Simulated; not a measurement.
# CaO (Fm-3m): Tl_Ca, q = +1, part 2 of 2

Aim: the structure, spin and electronic states of Tl_Ca in CaO (Fm-3m) with charge +1. The model is a cell of 54 host atoms with 1 Ca taken out and 1 Tl put in.

Plane-wave PAW DFT, r2SCAN; relaxation and single points of a defect supercell at fixed charge in a uniform background.

So far: Starting point; Relaxing the atoms, r2SCAN.

**3. Single point on the relaxed structure**

Level of this step: plane-wave PAW DFT, r2SCAN; single point of a charged defect supercell on the structure relaxed with r2SCAN; PAW set soft_1.

Defect states can disperse in a cell of this size, so the energy is taken again at a 2×2×2 shifted mesh, on the relaxed structure. This run also reports how far each state near the gap is spread, and the spin density at the nuclei.

The sampling is now a 2×2×2 shifted mesh.

The input, qp1_M2.point/input.yaml:

```yaml
crystal:
  checkpoint: "../qp1_M2.relax.run"
  host: checkpoint
total_charge: 1
basis:
  ecutwfc: 500
  xc_grid: 2
hamiltonian:
  xc: r2scan
  pseudopotentials: { kind: paw, paw: { folder: soft_1 } }
kpoints:
  mp_grid: { grid: [2, 2, 2], shift: [0.5, 0.5, 0.5] }
magnetization:
  spin_polarized: true
  initial_magnetization: 2
  spin_locking: { lock_magnetization: hard }
scf:
  occupations: { method: fermi_dirac, width: 0.01 }
  max_iter: 100
output:
  forces: true
  eigenvalues: true
  charged_corrections:
    epsilon: 3.85
    static_epsilon: 16.67
    defect_position: [0.666667, 0.666667, 0.333333]
  eigenstates: { localisation: true }
  populations: true
  efg: {}
checkpoint:
  read: "../qp1_M2.relax.run"
  write: "../qp1_M2.point.run"
  compress: false
  write_wavefunctions: false
  write_every: 100000
```

Command:

```sh
dft run input.yaml --threads 4 --pin off --max-ram 15073MiB --backend cpu --events-out ev --progress --plain --runs-dir out
```

Numbers of over 12 decimals in the logs are rounded to 6 here.

Output:

```text
[...]
crystal.checkpoint: the structure is that of <dir>, a `relax` run, at its step 4: its result, under r2scan at a charge of 1 e; 54 atoms read, 0 with a starting moment; crystal.structure_sha256 for this input is
Tl: output.efg is read without spin–orbit coupling, which moves field gradients at and beside such atoms by some per cent and up to a factor of two; PAW files take it under magnetization.noncollinear and magnetization.spin_orbit
[...]
Crystal: 54 atoms, lattice volume = 744.345 Å³
Basis set: ecut = 500 eV, 18883 PW (Γ), exchange–correlation on 150×150×150 points (8 copies of the dense FFT grid, shifted against one another)
Bands: 272, of which v1, the nominal top of the filled ones, is band 217 counted from 1 (216 counted from 0)
Symmetry: 1 space group operations
[...]
k-points: 4 of 8 (time reversal used)
[...]
Stability of the state it starts from, as read at its close in the collinear treatment: not read, because the mixer in use, unlike msr1, does not test its closes by its own steps (another_mixer); its run was given moments
Starting moments: Σ|m| = 2 μB on 54 of 54 sites; this step starts from the density that it was given
[...]
SCF iter   1: F=—  HF=-74280.983309 eV  |F-HF|=—  |Δ(HF+E_count)|=         —  Δρ=2.52e-3 (↑3.38e-4 ↓2.52e-3)  dr2=2.68e-2  dr2_τ=4.11e-4  dr2_m=1.09e-2  M=2.000 μB ∫|m|=2.354 μB  β_m=1.20  ethr=5.47e-6  ⟨swp⟩=17.2  Hψ=23117  notcnv=0  defer=34
[...]
spin=Collinear: Kerker preconditioning applied to the charge; magnetization (m = ρ↑ − ρ↓) channel mixes plain (no charge-response kernel on spin).
SCF iter   2: F=—  HF=-74280.988629 eV  |F-HF|=—  |Δ(HF+E_count)|=   5.32e-3  Δρ=1.32e-3 (↑8.88e-4 ↓1.32e-3)  dr2=2.29e-2  dr2_τ=1.03e-4  dr2_m=4.69e-4  M=2.000 μB ∫|m|=2.351 μB  β_m=1.20  ethr=5.47e-6  ⟨swp⟩=2.1  Hψ=3784  notcnv=0  defer=295  κ⁻¹=1.0e0(r=1)
[...]
SCF iter  12: F=-74280.992199 eV  HF=-74280.992199 eV  |F-HF|=1.13e-8  |Δ(HF+E_count)|=   4.05e-8  Δρ=1.11e-6 (↑9.16e-7 ↓1.11e-6)  dr2=1.59e-8  dr2_τ=4.63e-10  dr2_m=6.64e-10  M=2.000 μB ∫|m|=2.348 μB  ethr=1.85e-11  ⟨swp⟩=3.0  Hψ=4588  notcnv=0
SCF 1 converged in 12 iterations: F = -74280.992199 eV  dr2 = 1.59e-8
[...]
this state was not tested for a lower state beside it, because the mixer in use, unlike msr1, does not test its closes by its own steps (another_mixer; see scf.mixing.algorithm and scf.lower_state_search)
SCF converged after 12 iterations
Magnetization: 2.0000 μB (218.0000 up, 216.0000 down)
Absolute magnetization: 2.3252 μB (∫|ρ↑−ρ↓|, with the PAW one-centre terms)
[...]
Per-site moments (μB) at R_I (Å): [(0.00256373, 0.948828), (0.039048, 0.986381), (-0.00117525, 0.988577), [... 51 left out ...]
Free energy (F): -74280.992199 eV
[...]
Internal energy: -74280.986913 eV  (E = F + TS)
E sigma→0 (E₀):  -74280.989556 eV
Entropy (-TS):   -0.005286 eV (-0.098 meV/atom)
Fermi energy:    8.312975 (↑ 10.678881, ↓ 7.407972) eV
[...]
--- Forces (eV/Å), atoms counted from 1 ---
  atom   1  Ca     0.02233651     0.02560539     0.02312243
  atom   2  O     -0.00519546    -0.00203283     0.00686906
  [... 10 atoms left out ...]
  atom  13  Ca    -0.03436526    -0.00974420    -0.00111090
  [... 1 atom left out ...]
  atom  15  Ca     0.01115977     0.02848222     0.02383257
  [... 12 atoms left out ...]
  atom  28  O      0.01069431     0.03969923     0.00903853
  [... 3 atoms left out ...]
  atom  32  O      0.00113955     0.00625995     0.03866754
  [... 1 atom left out ...]
  atom  34  O     -0.01991253    -0.00715663    -0.01497591
  [... 4 atoms left out ...]
  atom  39  Ca     0.03716584     0.00436050     0.00020705
  [... 4 atoms left out ...]
  atom  44  O      0.02485627     0.00107693     0.01144398
  [... 1 atom left out ...]
  atom  46  O     -0.00169318    -0.00185762    -0.04206343
  [... 3 atoms left out ...]
  atom  50  O     -0.00988282    -0.03818051    -0.01876311
  atom  51  Tl    -0.00547825     0.00115732     0.00215927
  [... 3 atoms left out ...]
  max |Σ_I F_I| component: 7.60e-2 eV/Å
--- PAW observables at the nuclei: V_zz in 10²¹ V/m², potentials from the cell's mean, atoms counted from 1 ---
  [... 24 lines on atoms farther from the defect left out ...]
  atom  13  Ca V_zz =    +0.613790   η = 0.2813   by run symmetry: allowed
            electrostatic potential = -2217.032477 V   contact ρ = 41613.934913 e/Å³   contact ρ_s (e/Å³): all electrons -0.057378, valence -0.059437
  [... 2 lines on atoms farther from the defect left out ...]
  atom  15  Ca V_zz =    +0.575905   η = 0.4572   by run symmetry: allowed
[...]
atom  28  O  V_zz =    +4.021826   η = 0.0997   by run symmetry: allowed
[...]
atom  32  O  V_zz =    +4.078148   η = 0.0989   by run symmetry: allowed
[...]
atom  34  O  V_zz =    +4.159433   η = 0.0988   by run symmetry: allowed
[...]
atom  39  Ca V_zz =    +0.612365   η = 0.2126   by run symmetry: allowed
[...]
atom  44  O  V_zz =    +4.155170   η = 0.0994   by run symmetry: allowed
[...]
atom  46  O  V_zz =    +4.076317   η = 0.0992   by run symmetry: allowed
[...]
atom  50  O  V_zz =    +4.019662   η = 0.1012   by run symmetry: allowed
[...]
atom  51  Tl V_zz =    -0.195056   η = 0.1472   by run symmetry: allowed
[...]
--- Charged-cell corrections in eV (Makov–Payne, q = +1.000 e, ε = 3.850 of the electrons, 16.670 with the ions) ---
[...]
E_corr1          = +0.595995  (monopole, q²α_M/2εL)
  F Makov-Payne    = n/a  (the rows are of the electrons' constant alone; dft place-levels tells what screens the charge)
[...]
--- Band table (eV; the first three rows and the last of 8) ---
[...]
[... further k-points left out ...]
--- Löwdin populations: 54 sites ---
  site symbol       q [e]    m [muB]
     0     Ca      8.3272    -0.0001
     1      O      7.3424     0.0414
  [... 10 atoms left out ...]
    12     Ca      8.3208    -0.0007
  [... 1 atom left out ...]
    14     Ca      8.3208    -0.0006
  [... 12 atoms left out ...]
    27      O      7.1958     0.1617
  [... 3 atoms left out ...]
    31      O      7.1945     0.1641
  [... 1 atom left out ...]
    33      O      7.1922     0.1675
  [... 4 atoms left out ...]
    38     Ca      8.3208    -0.0007
  [... 4 atoms left out ...]
    43      O      7.1925     0.1680
  [... 1 atom left out ...]
    45      O      7.1947     0.1637
  [... 3 atoms left out ...]
    49      O      7.1958     0.1625
    50     Tl     12.7385     0.3029
  [... 3 atoms left out ...]
  spilling = 0.017057 (of n_electrons = 434.000000)
```

Elapsed: 4.4 min, on 4 threads of Arm Neoverse V1, shared host; peak memory 5.4 GiB; 16 min of CPU time.

Under r2SCAN at a 2×2×2 shifted mesh the largest force component on this structure is 0.04 eV/Å.

States next to the filling edge at the first k-point, on the run's own zero (eigenstates.tsv). The participation number counts the atoms that a state is spread over, of 54; bands count from 0.

```csv
spin,band,energy (eV),occupation,participation,largest share on,share
down,209,7.178,1.00,25.5,O12,0.06
down,210,7.179,1.00,24.6,O24,0.07
down,211,7.179,1.00,24.7,O10,0.07
down,212,7.298,1.00,27.7,O30,0.05
down,213,7.302,1.00,12.8,O50,0.15
down,214,7.308,1.00,12.8,O44,0.17
down,215,7.493,0.00,29.6,O50,0.04
down,216,7.495,0.00,29.4,O44,0.05
down,217,9.860,0.00,6.7,Tl51,0.30
down,218,12.346,0.00,44.4,Ca5,0.03
down,219,12.394,0.00,43.9,Ca47,0.03
up,212,7.094,1.00,23.1,O26,0.06
up,213,7.094,1.00,24.0,O24,0.07
up,214,7.252,1.00,25.7,O54,0.06
up,215,7.370,1.00,26.7,O26,0.05
up,216,7.370,1.00,26.5,O26,0.05
up,217,9.174,1.00,6.5,Tl51,0.31
up,218,12.340,0.00,44.7,Ca5,0.03
up,219,12.393,0.00,44.0,Ca47,0.03
up,220,12.396,0.00,44.1,Ca5,0.03
up,221,12.824,0.00,41.5,Ca49,0.04
up,222,12.870,0.00,43.0,Ca11,0.04
```

Valence electrons by atom (Löwdin), nearest atoms first, with the excess over far atoms of the same element, which can also hold differences between inequivalent host sites (the log counts sites from 0):

```csv
atom,distance from the centre (Å),electrons,excess
Tl51,0.01,12.739,-
O50,2.51,7.196,-0.146
O46,2.51,7.195,-0.147
O34,2.51,7.192,-0.150
O32,2.51,7.194,-0.147
O44,2.51,7.193,-0.149
O28,2.52,7.196,-0.146
Ca39,3.39,8.321,-0.009
```

The largest moments in the atoms' spheres: Tl51 0.19, O44 0.16, O34 0.16, O32 0.16, O46 0.16, O50 0.16 μB.

Contact couplings A = (2/3) μ0 ge μB gN μN ρs / (2S h), for each element's most abundant magnetic isotope:

```csv
atom,isotope,distance from the centre (Å),contact spin density (e/Å³),A (MHz)
Tl51,205Tl,0.01,242,47063.3
O34,17O,2.51,0.644,-28.9
O44,17O,2.51,0.643,-28.9
O32,17O,2.51,0.642,-28.8
O46,17O,2.51,0.641,-28.8
O50,17O,2.51,0.638,-28.6
O28,17O,2.52,0.637,-28.6
O6,17O,7.19,0.0854,-3.8
O38,17O,5.36,0.0377,-1.7
O36,17O,5.36,0.0377,-1.7
```

From the caveats of place-levels on the r2SCAN run of this state at a 2×2×2 shifted mesh, each cut to its opening words:

- charge +1 (2 μB): it parts from the run at its places by a charge that spreads by about 4 Å along one vector (1.4 Å or more is wide), by its potential at epsilon 3.85, taken for [...]
- charge +1 (2 μB): its alignment with the host at atomic sites is doubtful: the cell is too small to show whether the defect's potential has decayed: take a larger one
- charge +1 (2 μB): its moments are held at its close (magnetization.spin_locking), by a field of 0.902 eV a Bohr magneton, and its energy and levels are of the state that this [...]
- charge +1 (2 μB): flagged: stability check not made

**4. Outcome**

```yaml
charge: +1
total_moment: 2.00 μB, locked in the input
energy_over_the_lowest_state_of_this_charge_uncorrected: 2.35 eV
energy_gained_in_the_first_finished_relaxation_of_this_state_as_set_up: 0.86 eV, from the randomly displaced start
largest_displacement_from_the_ideal_sites: 0.11 Å
neighbours_of_tl51: O 2.51, O 2.51, O 2.51, O 2.51, O 2.51, O 2.51 Å
correction_by_place_levels_image_charge_and_alignment_r2scan: 0.21 eV
move_of_tl51_off_its_site: 0.00 Å
states_at_the_filling_edge: filled in part
largest_moment_in_an_atom_s_sphere: 0.19 μB on Tl51
```

At charge +1 the cell relaxes by 0.86 eV from its start (a figure that depends in part on that start) in its first finished relaxation; after the last one (r2SCAN) atoms stand up to 0.11 Å from the ideal sites. place-levels (r2SCAN) holds charge +1 at 0 μB (lowest) and 2 μB (2.26 eV over the lowest), and puts (+1/0) at 2.08 eV above the valence top, with a gap of 4.20 eV. Another run of this charge, with another spin or start, lies 2.35 eV lower under r2SCAN at a 2×2×2 shifted mesh, so this is not the ground state. The energy fell by 0.860 eV from the randomly displaced start; against the sites as typed, O50 ends farthest off, by 0.11 Å, once the mean shift is taken out. Under r2SCAN at a 2×2×2 shifted mesh, some levels at the filling edge are filled in part, under a smearing of 0.01 eV. Keep in mind: r2SCAN makes the gap too small and tends to spread out bound carriers; spin–orbit coupling, which can matter with heavy atoms, is left out.

[Logs are printed without paths, hosts, clocks, repeated set-up lines and the standing remarks that a program may print on its own settings, such as how far it seeks lower states.]

[Hosts, paths, dates, database ids (printed as entryN), source tags and the programs' standing remarks are cut or masked in the printed files.]

[A defect's name tells the site on which it was built; relaxed atoms can leave that site.]

[For some hosts the program warned that the k-mesh of the response run may be too coarse for force constants and the static dielectric constant; such warnings are not shown here.]
